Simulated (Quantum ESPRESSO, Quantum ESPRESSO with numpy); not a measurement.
## NaI: |S| of electrons against n = N_ionised, fitted and tested on a withheld row

System: NaI, 1 Na and 1 I in the cell, space group Fm-3m. Cell as run: a = 4.577, b = 4.577, c = 4.577 Å, angles 60.0, 60.0, 60.0°, 2 atoms. From the study “NaI: polar coupling, polarons and model mobilities”.

Method: DFT PBEsol, scalar-relativistic, plane waves, PseudoDojo norm-conserving pseudopotentials (Quantum ESPRESSO 7.5). Settings shared by all rows: cutoff 88 Ry, fixed occupations. The continuum model cannot tell whether a carrier traps itself on a few atoms, as holes do in many halides and oxides. Two models stand side by side: the polaron model dresses the carrier and counts polar modes alone, while the relaxation-time model keeps the bare mass and adds acoustic and impurity scattering, so their mobilities need not agree. Hellwarth's formula also reads low where kT is well under the phonon energy, by about 3kT/2ħω. These are closed-form models on parabolic, isotropic bands, good for trends.

Parabolic valleys; elastic rates added, polar scattering with in-scattering (Rode's ladder).

Results; the value marked ? is withheld:

```tsv
n = N_ionised (cm⁻³)	|S| of electrons (μV/K)
1.000e15	921
1.000e16	723
1.000e17	?
1.000e18	340
1.000e19	162
1.000e20	47
```

Q: Fit the rows given and predict the |S| of electrons at n = N_ionised = 1.000e17 cm⁻³.

**Law.** For a non-degenerate semiconductor the Seebeck coefficient moves by (k/e) ln 10 = 198 μV/K for each decade of carriers, a straight line in log10 n. Only rows with |S| over 200 μV/K (a picked bound, near the onset of degeneracy) and past any maximum of |S| are used. In symbols, S = c0 + c1 log10 n, with |S| of electrons in μV/K.

**Fit.** Least squares on 3 rows: the means are 16.3333 for log10 n and 661.333 for the value; the sums about the means are Sxx = 4.66667 and Sxy = -902.333. So c1 = Sxy/Sxx = -193.36 and c0 = 661.333 − c1 × 16.3333 = 3819.5.

```tsv
n = N_ionised (cm⁻³)	log10 n	computed	fit	computed − fit
1.000e15	15	921	919.1	1.9
1.000e16	16	723	725.7	-2.7
1.000e18	18	340	339.0	1.0
```

The slope is -193 μV/K a decade, 97 % of the non-degenerate 198.

**Prediction.** At n = N_ionised = 1.000e17 cm⁻³, log10 n = 17, so the law predicts 532.4 μV/K. The computed value is 528 μV/K, 4.4 below the prediction (0.8 % of it). The row lies between fitted rows, so this is an interpolation.

Measured cost of this study's runs, whether or not they are used above (PBEsol, NaI, 2 atoms, cutoff 88 Ry), on shared hosts:

| program | run | k-mesh | dense mesh | hardware | runs | wall time |
| --- | --- | --- | --- | --- | --- | --- |
| Quantum ESPRESSO's pw.x | SCF | 6×6×6 | – | 4 MPI ranks of Arm Neoverse V1 | 8 | 5.8 to 13 s each |
| Quantum ESPRESSO's pw.x | states at fixed density | 18×18×18 | 18×18×18 | 4 MPI ranks of Arm Neoverse V1 | 1 | 60 s |
| Quantum ESPRESSO's pw.x | bands at fixed density | – | – | 4 MPI ranks of Arm Neoverse V1 | 7 | 2 to 54 s each |
| Quantum ESPRESSO's ph.x | phonons by linear response | 6×6×6 | – | 4 MPI ranks of Arm Neoverse V1 | 1 | 2.2 min |
| Quantum ESPRESSO's dynmat.x | zone-centre modes, IR and Raman | 6×6×6 | – | 1 thread of Arm Neoverse V1 | 2 | 0.46 to 0.47 s each |

Each time is that of one step. Some steps read the files of earlier runs, which need not all be listed here.

[Launcher and loader lines and one remark on files are left out of these logs.]

[Logs are printed without paths, hosts, clocks, repeated set-up lines and the standing remarks that a program may print on its own settings, such as how far it seeks lower states.]

[Hosts, paths, dates, database ids (printed as entryN), source tags and the programs' standing remarks are cut or masked in the printed files.]
